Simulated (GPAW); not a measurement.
# WO3 (Pm-3m): G0W0 with GPAW, start to end, part 2 of 2

Aim: the G0W0 gap of WO3 (Pm-3m) on LDA, step by step.

GPAW 26.7.0; LDA and many-body steps on it, plane waves. Known limits of the many-body steps: not at the basis limit; no spin-orbit coupling; coarse k mesh.

So far. Step 2 (Ground state): The gap is indirect, with the least direct gap 1.07 eV higher. Step 3 (Empty states on the mesh, 4×4×4 mesh, 364 bands): On this mesh the gap is 0.495 eV.

### Step 4. Screening and self-energy, 4×4×4 mesh, 164 bands, screening to 120 eV

G0W0 replaces the xc potential by the self-energy, built once from these orbitals. Only a window of levels is corrected, while the sums run over the empty bands that the input names.

This step: G0W0 on LDA, plane waves, PAW.

The input, run.py:

```python
import json
import numpy as np
from gpaw.mpi import world
from gpaw.response.g0w0 import G0W0

gw = G0W0('full.gpw',
    filename='gw',
    kpts=[0, 9],
    bands=(14, 18),
    ecut=120,
    nbands=164,
    integrate_gamma='WS',
    ppa=True)
gw.calculate()
res = {mode: {k: v for k, v in r.items() if k != 'sigma_eskwn'}
       for mode, r in gw.all_results.items()}

if world.rank == 0:
    with open('result.json', 'w') as f:
        json.dump(res, f, default=lambda x: x.tolist())
```

Command:

```
mpirun -n 4 gpaw python run.py
```

Numbers of over 12 decimals in the logs are rounded to 6 here.

Output:

```text
Using integrator: PointIntegrator
FrequencyGridDescriptor(from 0.000+0.000j to 0.000+27.211j eV, 2 points)
Nonperiodic BCs:  [False False False]
Using integrator: PointIntegrator
FrequencyGridDescriptor(from 0.000+0.000j to 0.000+27.211j eV, 2 points)
Nonperiodic BCs:  [False False False]
  ___  _ _ _
 |   || | | |
 | | || | | |
 |__ ||_____|
 |___|

BZ k-points: Symmetries present (total): 48

  [... matrices ...]
64 k-points: 4 x 4 x 4 Monkhorst-Pack grid + [1/8,1/8,1/8]
10 k-points in the irreducible part of the Brillouin zone
       k-points in crystal coordinates                weights
   0:     0.00000000    0.00000000    0.00000000          1/64
   1:     0.25000000    0.00000000    0.00000000          6/64
   2:     0.25000000    0.25000000    0.00000000         12/64
   3:     0.25000000    0.25000000    0.25000000          8/64
   4:     0.50000000    0.00000000    0.00000000          3/64
   5:     0.50000000    0.25000000    0.00000000         12/64
   6:     0.50000000    0.25000000    0.25000000         12/64
   7:     0.50000000    0.50000000    0.00000000          3/64
   8:     0.50000000    0.50000000    0.25000000          6/64
   9:     0.50000000    0.50000000    0.50000000          1/64

Distributing spins, k-points and bands (1 x 2 x 4) over 4 processes
Number of blocks: 1

Quasi particle states:
k-points (IBZ indices): [0, 9]
Band range: (14, 18)
  [... matrices ...]
Computational parameters:
Plane wave cut-off: 120 eV
Number of bands: 164
Coulomb cutoff: None
Broadening: 0.1 eV

fxc modes: GW
Kernel: RPA
Using Godby-Needs plasmon-pole approximation:
  Fitting energy: i*E0, E0 = 1.000 Hartree
Summing all q:

Calculating screened Coulomb potential
No Coulomb truncation
FrequencyGridDescriptor(from 0.000+0.000j to 0.000+27.211j eV, 2 points)
Removing empty qpoint cache files...

Calculating chi0 body with:
    Ground state adapter containing:
    Number of spins: 1
    Number of kpoints: 64
    Number of irreducible kpoints: 10
    Number of completely occupied states: 16
    Number of partially occupied states: 16
    Occupied states memory: 3.375 M / cpu

    Linear response parametrization:
    q_c: [0.0, 0.0, 0.0]
    Number of frequency points: 2
    Planewave cutoff: 120.0
    Number of bands: 164
    Number of planewaves: 171
    Broadening (eta): 1e-06
    comm.size: 4
    kncomm.size: 4
    blockcomm.size: 1

    Memory estimate of potentially large arrays:
        chi0_wGG: 0.892365 M / cpu
Integrating chi0 body.

Symmetries of q_c:
    Direct symmetries (Uq -> q): 48
    Indirect symmetries (TUq -> q): 0
In total 48 allowed symmetries.

  [... matrices ...]
10 groups of equivalent kpoints. 84.375% reduction.

Integral kind: response function
Integrating chi0 head and wings.

Symmetries of q_c:
    Direct symmetries (Uq -> q): 48
    Indirect symmetries (TUq -> q): 0
In total 48 allowed symmetries.

  [... matrices ...]
10 groups of equivalent kpoints. 84.375% reduction.

Integral kind: response function wings

Calculating chi0 body with:
    Ground state adapter containing:
    Number of spins: 1
    Number of kpoints: 64
    Number of irreducible kpoints: 10
    Number of completely occupied states: 16
    Number of partially occupied states: 16
    Occupied states memory: 3.375 M / cpu

    Linear response parametrization:
[... the further q-points ...]

Results:
f:      Occupation numbers
eps:     KS-eigenvalues [eV]
vxc:     KS vxc [eV]
exx:     Exact exchange [eV]
sigma:   Self-energies [eV]
dsigma:  Self-energy derivatives
Z:       Renormalization factors
qp:      QP-energies [eV]

k-point 0 (0): (0.000, 0.000, 0.000)                GW
band       f     eps     vxc     exx   sigma  dsigma       Z      qp
                                                                   GW
  14   1.000   1.694 -21.649 -26.205   4.653  -0.333   0.750   1.766
  15   1.000   1.694 -21.649 -26.205   4.653  -0.333   0.750   1.766
  16   0.000   3.262 -20.539 -15.518  -3.621  -0.241   0.806   4.390
  17   0.000   3.262 -20.539 -15.518  -3.621  -0.241   0.806   4.390

k-point 1 (9): (0.500, 0.500, 0.500)                GW
band       f     eps     vxc     exx   sigma  dsigma       Z      qp
                                                                   GW
  14   1.000   2.767 -21.599 -26.297   4.896  -0.350   0.741   2.914
  15   1.000   2.767 -21.599 -26.297   4.895  -0.350   0.741   2.913
  16   0.000   8.201 -24.000 -16.924  -5.099  -0.300   0.769   9.721
  17   0.000   8.201 -24.000 -16.924  -5.099  -0.300   0.769   9.721
```

It took 52 s on 4 MPI ranks of Arm Neoverse V2, shared host; peak memory 1.4 GiB; 3.5 min of CPU time.

Numbers from this step:

```
G0W0 gap on the points computed              : 1.476 eV
least direct G0W0 gap on the computed points : 2.623 eV
Z at the valence top                         : 0.7405
Z at the conduction bottom                   : 0.8057
starting gap on the mesh                     : 0.4947 eV
k of the valence top                         : 0.5, 0.5, 0.5
k of the conduction bottom                   : 0, 0, 0
```

The gap on the mesh goes from 0.49 eV to 1.48 eV, a correction of +0.98 eV.

Limits: finite bands, cutoff and mesh; no spin-orbit coupling; coarse k mesh. v1 is the top filled band, c1 the lowest empty one. Levels before and after the correction, in eV, zero at the valence-band top of each column:

```
           conduction bottom  valence top
Kohn-Sham               0.49         0.00
     G0W0               1.48         0.00
```

```
                         level  energy (eV)
Kohn-Sham              Γ v2-v1       -1.073
Kohn-Sham              Γ c1-c2        0.495
Kohn-Sham  (0.5 0.5 0.5) v2-v1        0.000
Kohn-Sham  (0.5 0.5 0.5) c1-c2        5.434
     G0W0              Γ v2-v1       -1.147
     G0W0              Γ c1-c2        1.477
     G0W0  (0.5 0.5 0.5) v2-v1        0.000
     G0W0  (0.5 0.5 0.5) c1-c2        6.807
```

### Step 5. Where the time went

Times are wall times on 4 MPI ranks of Arm Neoverse V2, shared host, good to a factor of about two.

```
                     step   time  share  memory (GiB)
             ground state  6.8 s    8 %           0.7
 empty states on the mesh   22 s   27 %           1.8
screening and self-energy   52 s   64 %           1.4
```

### Step 6. Summary of results

```json
{
 "LDA gap": "0.49 eV, indirect",
 "G0W0 gap on the mesh": "1.48 eV",
 "GW settings": "4×4×4 mesh, 164 bands, screening to 120 eV, Godby-Needs plasmon pole",
 "known limits": "not at the basis limit; no spin-orbit coupling; coarse k mesh"
}
```

What this shows: G0W0 moves the gap on the mesh from 0.49 eV to 1.48 eV (+0.98 eV), with Z of 0.74 and 0.81 at the edges. Only 2 of the mesh's irreducible points were corrected, so a valley elsewhere could overtake. The dearest step here is «screening and self-energy». Bands and cutoff are finite, so the gap is not at the basis limit. The miss can reach some tenths of an eV and take either sign; the mesh is an error of its own. These stock PAW sets were not made for GW; the filled d or f shell of W lies in the frozen core, which bears on start and correction. In the G0W0 run levels were corrected at 2 k points alone, so a gap called «on the mesh» is the least over those, and an edge elsewhere would be missed. The 4×4×4 mesh is coarse for this cell, which bears on the long-range parts of exchange and screening. The many-body steps are scalar-relativistic: spin-orbit coupling is not in them.

[Paths, hosts, dates, memory and timing lines, banners, echoed tables and standing remarks are left out of the program output.]

[Logs are printed without paths, hosts, clocks, repeated set-up lines and the standing remarks that a program may print on its own settings, such as how far it seeks lower states.]

[Runs of the session that timed out or met a known fault of the program may be left out.]

[Hosts, paths, dates, database ids (printed as entryN), source tags and the programs' standing remarks are cut or masked in the printed files.]
